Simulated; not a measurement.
# ZrO2 (Pca2_1): Te_O, q = −1

Aim: the structure, spin and electronic states of Te_O in ZrO2 (Pca2_1) with charge −1. The model is a cell of 96 host atoms with 1 O taken out and 1 Te put in.

Calculated with an electronic-structure code; plane-wave PAW DFT, PBEsol and r2SCAN; relaxation and single points of a defect supercell at fixed charge in a uniform background.

## 1. The starting structure

The cell holds 96 atoms: 32 Zr, 63 O and 1 Te. Its edges and angles: a = 10.514 Å, b = 11.386 Å, c = 10.141 Å, α = 90.0°, β = 90.0°, γ = 62.5°. It derives from ZrO2 (space group Pca2_1). Nearest the centre at fractional (0.269, 0.731, 0.500): Te48 at 0.00 Å, Zr4 at 2.13 Å, Zr32 at 2.13 Å, Zr29 at 2.24 Å, Zr1 at 2.25 Å, O41 at 2.53 Å, O9 at 2.54 Å, O33 at 2.54 Å. The cell carries charge −1.

Screening for the image-charge correction: ε∞ = (5.41, 5.73, 5.43), ε0 = (22.67, 29.02, 27.41), from a response run on this crystal (DFPT, PBEsol) at that run's own cell.

The cell's shortest repeat is 10.1 Å.

Spin is on, and the cell's moment is fixed at 1 μB.

## 2. Geometry, PBEsol

Each atom starts 0.05 Å or so off its site in a random direction. Forces are taken at one point at (¼, ¼, ¼). The cell holds 1 electron more than the neutral one, with a uniform background that keeps it neutral on the whole. The electron count is odd, so at least one spin is unpaired; this run locks the moment at 1 μB.

qm1_M1.relax/input.yaml

```yaml
crystal:
  lattice:
    - [10.51374464, 0.0, 0.0]
    - [5.25687232, 10.1001496, 0.0]
    - [0.0, 0.0, 10.14110943]
  atoms:
    - { symbol: Zr, position: [0.08243083, 0.86641349, 0.37366261] }
    - { symbol: Zr, position: [0.33243083, 0.36641349, 0.37366261] }
    - { symbol: Zr, position: [0.19884432, 0.13358651, 0.37366261] }
    - { symbol: Zr, position: [0.44884432, 0.63358651, 0.37366261] }
    - { symbol: Zr, position: [0.16756917, 0.63358651, 0.12366261] }
[... 2 atom lines left out ...]
    - { symbol: Zr, position: [0.30115568, 0.86641349, 0.12366261] }
    - { symbol: O, position: [0.2504575, 0.73094175, 0.25003859] }
[... 1 atom line left out ...]
    - { symbol: O, position: [0.20105873, 0.96502243, 0.30429929] }
    - { symbol: O, position: [0.45105873, 0.46502243, 0.30429929] }
    - { symbol: O, position: [0.16608115, 0.53497757, 0.30429929] }
    - { symbol: O, position: [0.41608115, 0.03497757, 0.30429929] }
[... 1 atom line left out ...]
    - { symbol: O, position: [0.48139925, 0.76905825, 0.25003859] }
[... 7 atom lines left out ...]
    - { symbol: O, position: [0.26860075, 0.73094175, 3.859e-05] }
    - { symbol: Zr, position: [0.08243083, 0.86641349, 0.87366261] }
[... 2 atom lines left out ...]
    - { symbol: Zr, position: [0.44884432, 0.63358651, 0.87366261] }
    - { symbol: Zr, position: [0.16756917, 0.63358651, 0.62366261] }
[... 2 atom lines left out ...]
    - { symbol: Zr, position: [0.30115568, 0.86641349, 0.62366261] }
    - { symbol: O, position: [0.2504575, 0.73094175, 0.75003859] }
[... 1 atom line left out ...]
    - { symbol: O, position: [0.20105873, 0.96502243, 0.80429929] }
    - { symbol: O, position: [0.45105873, 0.46502243, 0.80429929] }
    - { symbol: O, position: [0.16608115, 0.53497757, 0.80429929] }
[... 2 atom lines left out ...]
    - { symbol: O, position: [0.48139925, 0.76905825, 0.75003859] }
    - { symbol: O, position: [0.08391885, 0.96502243, 0.55429929] }
    - { symbol: O, position: [0.33391885, 0.46502243, 0.55429929] }
    - { symbol: O, position: [-0.0004575, 0.76905825, 0.50003859] }
[... 1 atom line left out ...]
    - { symbol: O, position: [0.04894127, 0.53497757, 0.55429929] }
    - { symbol: O, position: [0.29894127, 0.03497757, 0.55429929] }
    - { symbol: O, position: [0.01860075, 0.23094175, 0.50003859] }
    - { symbol: Te, position: [0.26860075, 0.73094175, 0.50003859] }
    - { symbol: Zr, position: [0.58243083, 0.86641349, 0.37366261] }
[... 2 atom lines left out ...]
    - { symbol: Zr, position: [0.94884432, 0.63358651, 0.37366261] }
[... 8 atom lines left out ...]
    - { symbol: O, position: [0.66608115, 0.53497757, 0.30429929] }
    - { symbol: O, position: [0.91608115, 0.03497757, 0.30429929] }
[... 1 atom line left out ...]
    - { symbol: O, position: [0.98139925, 0.76905825, 0.25003859] }
[... 12 atom lines left out ...]
    - { symbol: Zr, position: [0.66756917, 0.63358651, 0.62366261] }
    - { symbol: Zr, position: [0.91756917, 0.13358651, 0.62366261] }
    - { symbol: Zr, position: [0.55115568, 0.36641349, 0.62366261] }
    - { symbol: Zr, position: [0.80115568, 0.86641349, 0.62366261] }
[... 4 atom lines left out ...]
    - { symbol: O, position: [0.66608115, 0.53497757, 0.80429929] }
    - { symbol: O, position: [0.91608115, 0.03497757, 0.80429929] }
[... 1 atom line left out ...]
    - { symbol: O, position: [0.98139925, 0.76905825, 0.75003859] }
[... 2 atom lines left out ...]
    - { symbol: O, position: [0.4995425, 0.76905825, 0.50003859] }
[... 1 atom line left out ...]
    - { symbol: O, position: [0.54894127, 0.53497757, 0.55429929] }
    - { symbol: O, position: [0.79894127, 0.03497757, 0.55429929] }
    - { symbol: O, position: [0.51860075, 0.23094175, 0.50003859] }
    - { symbol: O, position: [0.76860075, 0.73094175, 0.50003859] }
  host:
    repeats: [2, 1, 2]
    atoms:
      - { symbol: Zr, position: [0.16486166, 0.86641349, 0.74732522] }
      - { symbol: Zr, position: [0.66486166, 0.36641349, 0.74732522] }
      # ... 22 more atoms of the perfect host
total_charge: -1
basis:
  ecutwfc: 420
  xc_grid: 2
hamiltonian:
  xc: pbesol
  pseudopotentials: { kind: paw, paw: { folder: soft_1 }, xc_functional: pbe }
kpoints:
  mp_grid: { grid: [1, 1, 1], shift: [0.25, 0.25, 0.25] }
magnetization:
  spin_polarized: true
  initial_magnetization: 1
  spin_locking: { lock_magnetization: hard }
scf:
  occupations: { method: fixed }
  max_iter: 100
output:
  forces: true
  charged_corrections:
    epsilon: [5.41, 5.73, 5.43]
    static_epsilon: [22.67, 29.02, 27.41]
    defect_position: [0.268601, 0.730942, 0.500039]
relax:
  f_tol: 0.02
  max_steps: 80
  random_displacement: { amplitude: 0.05, seed: 4943 }
checkpoint:
  write: "../qm1_M1.relax.run"
  compress: false
  write_wavefunctions: true
  write_every: 100000
```

Command:

```bash
$ dft run input.yaml --threads 8 --pin off --max-ram 22609MiB --backend cpu --events-out ev --progress --plain --runs-dir out
```

Numbers of over 12 decimals in the logs are rounded to 6 here.

The log of the run:

```text
[... repeated set-up lines and file paths are left out, and long positions are rounded to six places ...]
Engine: dft, aarch64-unknown-linux-gnu
Pseudopotentials: kind: paw
Pseudopotential: Zr, paw, valence charge 12, recommended cutoff 420 eV (normal), soft_1/Zr.paw
Pseudopotential: O, paw, valence charge 6, recommended cutoff 420 eV (normal), soft_1/O.paw
Pseudopotential: Te, paw, valence charge 16, recommended cutoff 420 eV (normal), soft_1/Te.paw
Functional definition: PBEsol
  exchange = pbesol_x
  correlation = pbesol_c
Crystal: 96 atoms, lattice volume = 1076.888 Å³
Basis set: ecut = 420 eV, 21045 PW (Γ), exchange–correlation on 144×160×144 points (8 copies of the dense FFT grid, shifted against one another)
Bands: 486, of which v1, the nominal top of the filled ones, is band 390 counted from 1 (389 counted from 0)
Symmetry: 1 space group operations
k-points: 1
Non-local potential: Zr, projectors of the file, l = 0: 3, l = 1: 2, l = 2: 2, l = 3: 1
Non-local potential: O, projectors of the file, l = 0: 2, l = 1: 2, l = 2: 1
Non-local potential: Te, projectors of the file, l = 0: 2, l = 1: 2, l = 2: 2, l = 3: 1
PAW form: soft (Blöchl's): semilocal exchange-correlation on the pseudo side does not see the compensation charge
PAW frozen core: Zr, regenerated for the run's functional, and the local potential with it (the file was generated under x = pbe(κ = 0.804, μ = 0.219515), c = pbe(β = 0.066725))
PAW frozen core: O, regenerated for the run's functional, and the local potential with it (the file was generated under x = pbe(κ = 0.804, μ = 0.219515), c = pbe(β = 0.066725))
PAW frozen core: Te, regenerated for the run's functional, and the local potential with it (the file was generated under x = pbe(κ = 0.804, μ = 0.219515), c = pbe(β = 0.066725))
PAW one-centre angular grid: Zr, 590 points (default); XC on 64 Gauss nodes
PAW one-centre angular grid: O, 110 points (default); XC on 64 Gauss nodes
PAW one-centre angular grid: Te, 590 points (default); XC on 64 Gauss nodes
Initial density: superposition of atomic densities (chi_scale 0.1, normalization cell, long waves kept (reshape's long-wave potential 0.49 eV rms))
Starting moments: Σ|m| = 1 μB on 96 of 96 sites
Initial wavefunctions: pseudopotential atomic-orbital guess
Functional: x = pbesol(κ = 0.804, μ = 0.123457), c = pbesol(β = 0.046)
SCF iter   1: F=—  HF=-174500.344018 eV  |F-HF|=—  |Δ(HF+E_count)|=         —  Δρ=2.96e-2 (↑2.96e-2 ↓2.83e-2)  dr2=7.40e1  dr2_m=8.59e-2  M=1.000 μB ∫|m|=1.054 μB  β_m=0.30  ethr=3.10e-3  ⟨swp⟩=6.0  Hψ=3940  notcnv=0  defer=186
preconditioner: auto → Resta (q_TF=auto, 2.585 Å⁻¹)  ε∞=4.3  [insulator: Δε(μ)=0.128 eV  Ē_g=16.363 eV  n_scr=328 (ndim 8)  ℏωp=29.8 eV  f_vac=0.000  ε∞_Penn≈4.3]
spin=Collinear: Resta preconditioning applied to the charge; magnetization (m = ρ↑ − ρ↓) channel mixes plain (no charge-response kernel on spin).
SCF iter   2: F=—  HF=-174492.724951 eV  |F-HF|=—  |Δ(HF+E_count)|=    7.62e0  Δρ=2.07e-2 (↑2.07e-2 ↓2.01e-2)  dr2=2.70e1  dr2_m=5.28e-2  M=1.000 μB ∫|m|=1.039 μB  β_m=0.53  ethr=3.10e-3  ⟨swp⟩=3.0  Hψ=1453  notcnv=0  defer=186
SCF iter   3: F=—  HF=-174489.557602 eV  |F-HF|=—  |Δ(HF+E_count)|=    3.17e0  Δρ=1.19e-2 (↑1.19e-2 ↓9.18e-3)  dr2=6.19e0  dr2_m=1.01e-1  M=1.000 μB ∫|m|=1.039 μB  β_m=0.51  ethr=3.10e-3  ⟨swp⟩=3.0  Hψ=1457  notcnv=0  defer=181
SCF iter   4: F=—  HF=-174488.880999 eV  |F-HF|=—  |Δ(HF+E_count)|=   6.77e-1  Δρ=4.46e-3 (↑4.46e-3 ↓3.77e-3)  dr2=7.25e-1  dr2_m=1.57e-2  M=1.000 μB ∫|m|=1.060 μB  β_m=0.63  ethr=7.94e-4  ⟨swp⟩=3.0  Hψ=1688  notcnv=0  defer=183
SCF iter   5: F=—  HF=-174488.898689 eV  |F-HF|=—  |Δ(HF+E_count)|=   1.77e-2  Δρ=1.99e-3 (↑1.99e-3 ↓1.68e-3)  dr2=1.92e-1  dr2_m=2.83e-3  M=1.000 μB ∫|m|=1.072 μB  β_m=0.62  ethr=9.30e-5  ⟨swp⟩=4.5  Hψ=1363  notcnv=0  defer=189
SCF iter   6: F=—  HF=-174488.895505 eV  |F-HF|=—  |Δ(HF+E_count)|=   3.18e-3  Δρ=9.66e-4 (↑9.66e-4 ↓6.29e-4)  dr2=4.30e-2  dr2_m=1.12e-3  M=1.000 μB ∫|m|=1.079 μB  β_m=0.64  ethr=2.46e-5  ⟨swp⟩=3.5  Hψ=1338  notcnv=0  defer=189
SCF iter   7: F=—  HF=-174488.899518 eV  |F-HF|=—  |Δ(HF+E_count)|=   4.01e-3  Δρ=4.95e-4 (↑4.95e-4 ↓3.01e-4)  dr2=1.13e-2  dr2_m=3.48e-4  M=1.000 μB ∫|m|=1.087 μB  β_m=0.66  ethr=5.52e-6  ⟨swp⟩=3.5  Hψ=1121  notcnv=0  defer=189
SCF iter   8: F=—  HF=-174488.900971 eV  |F-HF|=—  |Δ(HF+E_count)|=   1.45e-3  Δρ=2.06e-4 (↑2.06e-4 ↓1.51e-4)  dr2=1.63e-3  dr2_m=5.08e-5  M=1.000 μB ∫|m|=1.089 μB  β_m=0.66  ethr=1.45e-6  ⟨swp⟩=3.0  Hψ=1188  notcnv=0  defer=189
SCF iter   9: F=—  HF=-174488.903283 eV  |F-HF|=—  |Δ(HF+E_count)|=   2.31e-3  Δρ=7.71e-5 (↑7.71e-5 ↓5.71e-5)  dr2=2.51e-4  dr2_m=7.93e-6  M=1.000 μB ∫|m|=1.090 μB  β_m=0.67  ethr=2.09e-7  ⟨swp⟩=2.0  Hψ=1518  notcnv=0  defer=189
SCF iter  10: F=—  HF=-174488.903347 eV  |F-HF|=—  |Δ(HF+E_count)|=   6.34e-5  Δρ=1.98e-5 (↑1.98e-5 ↓1.84e-5)  dr2=1.61e-5  dr2_m=2.31e-7  M=1.000 μB ∫|m|=1.091 μB  β_m=0.74  ethr=3.22e-8  ⟨swp⟩=2.5  Hψ=1358  notcnv=0  defer=189
SCF iter  11: F=-174488.903355 eV  HF=-174488.903356 eV  |F-HF|=9.49e-7  |Δ(HF+E_count)|=   9.16e-6  Δρ=9.50e-6 (↑9.50e-6 ↓8.64e-6)  dr2=3.30e-6  dr2_m=3.86e-8  M=1.000 μB ∫|m|=1.091 μB  ethr=1.28e-9  ⟨swp⟩=4.0  Hψ=2540  notcnv=0
SCF 1 converged in 11 iterations: F = -174488.903355 eV  dr2 = 3.30e-6
  greatest PAW one-centre occupation: 1.000 electrons in one spin orbital (limit 2), on the Te atom at site 47 (counted from 0), in its partial waves of l = 2
relax step   1: F+E_penalty+E_count = -174488.90335474 eV  Δ(F+E_penalty+E_count) = +0.000e0 eV  max|allowed force component| = 1.230e1 eV/Å  Δτ_max = 0.0000 Å  (11 SCF iters, dr2 threshold 1.00e-5 eV, accepted)
[... the SCF cycles and remarks between the steps are left out from here to the last step ...]
relax step   2: F+E_penalty+E_count = -174496.24563921 eV  Δ(F+E_penalty+E_count) = -7.342e0 eV  max|allowed force component| = 5.477e0 eV/Å  Δτ_max = 0.1949 Å  (7 SCF iters, dr2 threshold 1.00e-4 eV, accepted)
relax step   3: F+E_penalty+E_count = -174500.27221512 eV  Δ(F+E_penalty+E_count) = -4.027e0 eV  max|allowed force component| = 1.489e0 eV/Å  Δτ_max = 0.1948 Å  (6 SCF iters, dr2 threshold 1.00e-4 eV, accepted)
relax step   4: F+E_penalty+E_count = -174501.14548836 eV  Δ(F+E_penalty+E_count) = -8.733e-1 eV  max|allowed force component| = 7.376e-1 eV/Å  Δτ_max = 0.1561 Å  (6 SCF iters, dr2 threshold 1.00e-4 eV, accepted)
relax step   5: F+E_penalty+E_count = -174501.51793515 eV  Δ(F+E_penalty+E_count) = -3.724e-1 eV  max|allowed force component| = 5.690e-1 eV/Å  Δτ_max = 0.2000 Å  (7 SCF iters, dr2 threshold 4.02e-5 eV, accepted)
relax step   6: F+E_penalty+E_count = -174501.76577971 eV  Δ(F+E_penalty+E_count) = -2.478e-1 eV  max|allowed force component| = 4.132e-1 eV/Å  Δτ_max = 0.2000 Å  (7 SCF iters, dr2 threshold 7.94e-5 eV, accepted)
relax step   7: F+E_penalty+E_count = -174501.85289618 eV  Δ(F+E_penalty+E_count) = -8.712e-2 eV  max|allowed force component| = 1.034e0 eV/Å  Δτ_max = 0.1924 Å  (7 SCF iters, dr2 threshold 9.00e-5 eV, accepted)
relax step   8: F+E_penalty+E_count = -174501.95866440 eV  Δ(F+E_penalty+E_count) = -1.058e-1 eV  max|allowed force component| = 5.815e-1 eV/Å  Δτ_max = 0.1573 Å  (6 SCF iters, dr2 threshold 1.00e-4 eV, accepted)
relax step   9: F+E_penalty+E_count = -174502.00688099 eV  Δ(F+E_penalty+E_count) = -4.822e-2 eV  max|allowed force component| = 6.267e-1 eV/Å  Δτ_max = 0.0855 Å  (5 SCF iters, dr2 threshold 1.00e-4 eV, accepted)
relax step  10: F+E_penalty+E_count = -174502.03954433 eV  Δ(F+E_penalty+E_count) = -3.266e-2 eV  max|allowed force component| = 1.432e-1 eV/Å  Δτ_max = 0.0719 Å  (5 SCF iters, dr2 threshold 1.00e-4 eV, accepted)
relax step  11: F+E_penalty+E_count = -174502.04574623 eV  Δ(F+E_penalty+E_count) = -6.202e-3 eV  max|allowed force component| = 8.745e-2 eV/Å  Δτ_max = 0.0296 Å  (6 SCF iters, dr2 threshold 1.28e-6 eV, accepted)
relax step  12: F+E_penalty+E_count = -174502.04838522 eV  Δ(F+E_penalty+E_count) = -2.639e-3 eV  max|allowed force component| = 2.808e-2 eV/Å  Δτ_max = 0.0087 Å  (5 SCF iters, dr2 threshold 4.78e-7 eV, accepted)
SCF iter   1: F=—  HF=-174502.046692 eV  |F-HF|=—  |Δ(HF+E_count)|=         —  Δρ=7.78e-5 (↑7.78e-5 ↓7.72e-5)  dr2=1.77e-4  dr2_m=4.08e-7  M=1.000 μB ∫|m|=1.069 μB  β_m=0.30  ethr=1.85e-7  ⟨swp⟩=4.0  Hψ=1847  notcnv=0  defer=189
SCF iter   2: F=—  HF=-174502.046671 eV  |F-HF|=—  |Δ(HF+E_count)|=   2.09e-5  Δρ=5.04e-5 (↑5.04e-5 ↓5.01e-5)  dr2=6.54e-5  dr2_m=2.09e-7  M=1.000 μB ∫|m|=1.069 μB  β_m=0.51  ethr=2.27e-8  ⟨swp⟩=2.0  Hψ=1046  notcnv=0  defer=182
SCF iter   3: F=—  HF=-174502.048681 eV  |F-HF|=—  |Δ(HF+E_count)|=   2.01e-3  Δρ=1.66e-5 (↑1.66e-5 ↓1.65e-5)  dr2=7.13e-6  dr2_m=2.32e-8  M=1.000 μB ∫|m|=1.069 μB  β_m=0.55  ethr=8.40e-9  ⟨swp⟩=2.0  Hψ=1505  notcnv=0  defer=182
SCF iter   4: F=—  HF=-174502.048681 eV  |F-HF|=—  |Δ(HF+E_count)|=   5.25e-7  Δρ=3.81e-6 (↑3.81e-6 ↓3.77e-6)  dr2=5.24e-7  dr2_m=1.22e-9  M=1.000 μB ∫|m|=1.069 μB  β_m=0.69  ethr=9.16e-10  ⟨swp⟩=2.0  Hψ=1256  notcnv=0  defer=182
SCF iter   5: F=-174502.048681 eV  HF=-174502.048681 eV  |F-HF|=3.50e-8  |Δ(HF+E_count)|=   3.10e-8  Δρ=1.42e-6 (↑1.41e-6 ↓1.42e-6)  dr2=7.00e-8  dr2_m=1.03e-10  M=1.000 μB ∫|m|=1.069 μB  ethr=1.28e-11  ⟨swp⟩=4.0  Hψ=2925  notcnv=0
SCF 13 converged in 5 iterations: F = -174502.048681 eV  dr2 = 7.00e-8
relax step  13: F+E_penalty+E_count = -174502.04868066 eV  Δ(F+E_penalty+E_count) = -2.954e-4 eV  max|allowed force component| = 1.082e-2 eV/Å  Δτ_max = 0.0023 Å  (5 SCF iters, accepted)
NSCF: frozen V_eff on 1 k-points
the band table was solved once a step of the walk had ended and its energy, with any forces and stress, was formed, with the checks that follow a solve (3965 applications of the Hamiltonian). They found nothing against the state; [...]
SCF converged after 5 iterations
Magnetization: 1.0000 μB (390.0000 up, 389.0000 down)
Absolute magnetization: 1.0758 μB (∫|ρ↑−ρ↓|, with the PAW one-centre terms)
Spin contamination: 0.0017 ħ² per cell (⟨S²⟩ above its minimum at these occupations)
Per-site moments (μB) at R_I (Å): [(0.00765638, 0.837712), (0.000507212, 0.831315), (0.0093645, 0.828357), [... 93 left out ...]
Free energy (F): -174502.048681 eV
Harris-Foulkes:  -174502.048681 eV  (|F-HF|=3.50e-8)
Internal energy: -174502.048681 eV  (E = F + TS)
E sigma→0 (E₀):  -174502.048681 eV
Fermi energy:    14.725830 (↑ 14.725830, ↓ 12.867805) eV
--- Per-component energies (eV) ---
  E_band       = -2368.249272
  E_kinetic    = 21034.085531
  E_local      = -37396.383607  (includes V_loc(G=0)·N_el)
  E_nonlocal   = 5754.608661
  E_hartree    = 13087.345045
  E_xc         = -9578.465378
  E_vxc        = -11767.066466  (∫ρ·V_xc dr)
  E_paw        = -107588.083154  (= ΣΔE_a)
  E_vpaw       = -6168.227431  (= ΣTr[D̂ρ^β])
  E_aug_tail   = 0.048232  (compensation charges beyond the density's cutoff)
  E_ewald      = -59823.105032
  E_core_change = 7.901021  (= ΣΔE_core)
  E_smearing   = -0.000000  (= −TS)
  E_closure    = -0.000000  (closes the sum)
  E_deformation_potential = -21.507647  (in the stress; not in F)
  Σ components = -174502.048681   (vs F -174502.048681, Δ=0.00e0)
--- Forces (eV/Å), atoms counted from 1 ---
  atom   1  Zr    -0.00647389     0.00520862     0.00329737
  atom   2  Zr    -0.00053026     0.00067615     0.00630347
  [... 1 atom left out ...]
  atom   4  Zr     0.00655608    -0.00277310     0.00630925
  [... 4 atoms left out ...]
  atom   9  O      0.00134103     0.00133544    -0.00187823
  [... 19 atoms left out ...]
  atom  29  Zr    -0.00367536     0.00119808     0.00628992
  [... 2 atoms left out ...]
  atom  32  Zr     0.00200988     0.00265082     0.00832561
  atom  33  O     -0.00223996    -0.00315160     0.00692268
  [... 7 atoms left out ...]
  atom  41  O     -0.00009145    -0.00089281    -0.00216340
  [... 1 atom left out ...]
  atom  43  O     -0.00035336    -0.00086771     0.00185336
  [... 4 atoms left out ...]
  atom  48  Te     0.00062458    -0.00589380    -0.00129872
  [... 42 atoms left out ...]
  atom  91  O     -0.00353346    -0.00079104    -0.00477753
  [... 5 atoms left out ...]
  max |Σ_I F_I| component: 1.01e-4 eV/Å
--- Charged-cell corrections in eV (Makov–Payne, q = -1.000 e, ε = [22.670, 29.020, 27.410]) ---
  F (periodic)     = -174502.048681  (uncorrected; the corrections below are reported, never added to it)
  E_corr1          = +0.076570  (monopole, q²α_M/2ε̄L, of the cell on which ε is isotropic)
  F Makov-Payne    = -174501.972111  (F + E_corr1; no measured alignment; for a localised charge, not one spread in a band: unchecked)
  no potential alignment in this run, which stands beside a crystal: run the host's input off dft write-host-input, and read the two finished runs by dft place-levels (neither reads a slab, a wire or a sheet, whose cell leaves a vacuum)
--- Band table (eV) ---
  k-point 0 ↑: bands = ["-36.1013", "-36.0342", "-36.0286", "-35.9876", [... 478 left out ...] "18.3894", "18.4625", "18.5203", "18.5888"]
  k-point 0 ↓: bands = ["-36.0965", "-36.0278", "-36.0230", "-35.9788", [... 478 left out ...] "18.4010", "18.4850", "18.5411", "18.6083"]
--- Relaxed structure (13 steps of the walk, 13 accepted, 0 SCFs on fresh bases) ---
  F+E_penalty+E_count = -174502.04868066 eV   max|allowed force component| = 1.082e-2 eV/Å
  atoms:
    - { symbol: Zr, position: [0.083341, 0.869053, 0.378690] }
    - { symbol: Zr, position: [0.332525, 0.367042, 0.375768] }
    [... 1 atom left out ...]
    - { symbol: Zr, position: [0.481143, 0.620199, 0.329644] }
    [... 4 atoms left out ...]
    - { symbol: O, position: [0.253734, 0.732978, 0.254723] }
    [... 19 atoms left out ...]
    - { symbol: Zr, position: [0.148023, 0.622260, 0.645917] }
    [... 2 atoms left out ...]
    - { symbol: Zr, position: [0.283669, 0.922884, 0.675477] }
    - { symbol: O, position: [0.226407, 0.745714, 0.774755] }
    [... 7 atoms left out ...]
    - { symbol: O, position: [0.089794, 0.968096, 0.564055] }
    [... 1 atom left out ...]
    - { symbol: O, position: [0.004648, 0.767225, 0.509850] }
    [... 4 atoms left out ...]
    - { symbol: Te, position: [0.326305, 0.699805, 0.541474] }
    [... 42 atoms left out ...]
    - { symbol: O, position: [0.548522, 0.732309, 0.466978] }
    [... 5 atoms left out ...]
```

The job ended after 7.3 min (8 threads of Arm Neoverse V2, shared host; peak memory 5.7 GiB).

The steps of the relaxation:

| step | energy less that of the first step (eV) | largest force component (eV/Å) |
| --- | --- | --- |
| 1 | 0.0000 | 12.3034 |
| 2 | -7.3423 | 5.4771 |
| 3 | -11.3689 | 1.4890 |
| 4 | -12.2421 | 0.7376 |
| 5 | -12.6146 | 0.5690 |
| 6 | -12.8624 | 0.4132 |
| 7 | -12.9495 | 1.0335 |
| 8 | -13.0553 | 0.5815 |
| 9 | -13.1035 | 0.6267 |
| 10 | -13.1362 | 0.1432 |
| 11 | -13.1424 | 0.0874 |
| 12 | -13.1450 | 0.0281 |
| 13 | -13.1453 | 0.0108 |

The atoms that moved most (Å, from the sites as typed, ahead of the random displacement, the mean shift of all atoms taken out):

| atom | dx | dy | dz | length |
| --- | --- | --- | --- | --- |
| O93 | 0.342 | -0.463 | -0.562 | 0.804 |
| Zr32 | 0.110 | 0.570 | 0.524 | 0.782 |
| Te48 | 0.440 | -0.315 | 0.419 | 0.684 |
| O91 | 0.319 | -0.372 | -0.337 | 0.594 |
| Zr4 | 0.267 | -0.136 | -0.448 | 0.539 |
| O35 | -0.096 | 0.059 | 0.514 | 0.526 |
| O61 | 0.156 | -0.138 | -0.389 | 0.441 |
| Zr29 | -0.268 | -0.115 | 0.224 | 0.368 |

The largest force component ends at 0.0108 eV/Å, within the tolerance of 0.02 eV/Å. The energy fell by 13.15 eV, counted from the randomly displaced start.

Neighbours of Te48 at the end:

| atom | distance (Å) |
| --- | --- |
| O33 | 2.543 |
| Zr4 | 2.593 |
| Zr29 | 2.635 |
| O91 | 2.639 |
| Zr32 | 2.729 |
| O93 | 2.831 |
| O42 | 2.836 |
| Zr1 | 2.901 |
| O41 | 2.925 |

(Continued in part 2 of 3.)

[Logs are printed without paths, hosts, clocks, repeated set-up lines and the standing remarks that a program may print on its own settings, such as how far it seeks lower states.]

[Hosts, paths, dates, database ids (printed as entryN), source tags and the programs' standing remarks are cut or masked in the printed files.]

[A defect's name tells the site on which it was built; relaxed atoms can leave that site.]

[For some hosts the program warned that the k-mesh of the response run may be too coarse for force constants and the static dielectric constant; such warnings are not shown here.]
